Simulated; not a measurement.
Records of electronic-structure calculations.

```cif
data_nite2
_symmetry_space_group_name_H-M 'P-3m1'
_symmetry_Int_Tables_number 164
_cell_length_a 3.8359
_cell_length_b 3.8359
_cell_length_c 5.1338
_cell_angle_alpha 90.000
_cell_angle_beta 90.000
_cell_angle_gamma 120.000
_cell_volume 65.42
loop_
_atom_site_label
_atom_site_type_symbol
_atom_site_symmetry_multiplicity
_atom_site_Wyckoff_symbol
_atom_site_fract_x
_atom_site_fract_y
_atom_site_fract_z
_atom_site_occupancy
Ni1 Ni 1 a 0.00000 0.00000 0.00000 1
Te1 Te 2 d 0.33333 0.66667 0.25144 1
_calc_subject 'Tc of NiTe2 (P-3m1) from its phonons'
_calc_method 'DFT PBEsol, scalar-relativistic, plane waves, PAW; PAW set soft_1'
_calc_program 'unnamed code'
_calc_settings_of_one_run 'cutoff 420 eV, 6×6×4 k-mesh, Methfessel-Paxton occupations, smearing width 0.2 eV, 12×12×8 scattering mesh, 3×3×2 q-mesh, PAW set soft 1'
_calc_cost '8 runs, 23 min in all on 4 threads of Intel Xeon Platinum 8488C (Sapphire Rapids), shared host (the runs of this entry)'
_calc_notes 'This run has no spin polarisation, although Ni can carry a moment. The program’s warnings: eigensolver not converged and phonon interpolation lacks quadrupole term. The resistivity is not converged: the component that moves most changes by 32 % between the two finest meshes at 300 K. By the run’s own test λ is not converged in the fine mesh: it moves by 18 % between the two finest. The run’s transport test calls it not converged in the mesh; ρ(300 K) moves by 32 % in the component that moves most. These meshes are coarse. μ* is a typed number, phonons are harmonic, and spin fluctuations are left out; at μ* = 0.13 McMillan’s formula turns 1 % in λ into about 6.1 % in Tc.'
_calc_meshes 'q 3×3×2, k 6×6×4, scattering 12×12×8'
_calc_coupling_constant_lambda '0.449'
_calc_log_mean_phonon_energy_omega_log '11.3 meV'
_calc_allen_dynes_tc_at_mu_star_0p1 '1.02 K'
_calc_allen_dynes_tc_at_mu_star_0p13 '0.538 K'
_calc_anisotropic_eliashberg_tc_at_mu_star_0p1 '1.12 K'
_calc_anisotropic_eliashberg_tc_at_mu_star_0p13 '0.637 K'
```

[Logs are printed without paths, hosts, clocks, repeated set-up lines and the standing remarks that a program may print on its own settings, such as how far it seeks lower states.]

[Hosts, paths, dates, database ids (printed as entryN), source tags and the programs' standing remarks are cut or masked in the printed files.]
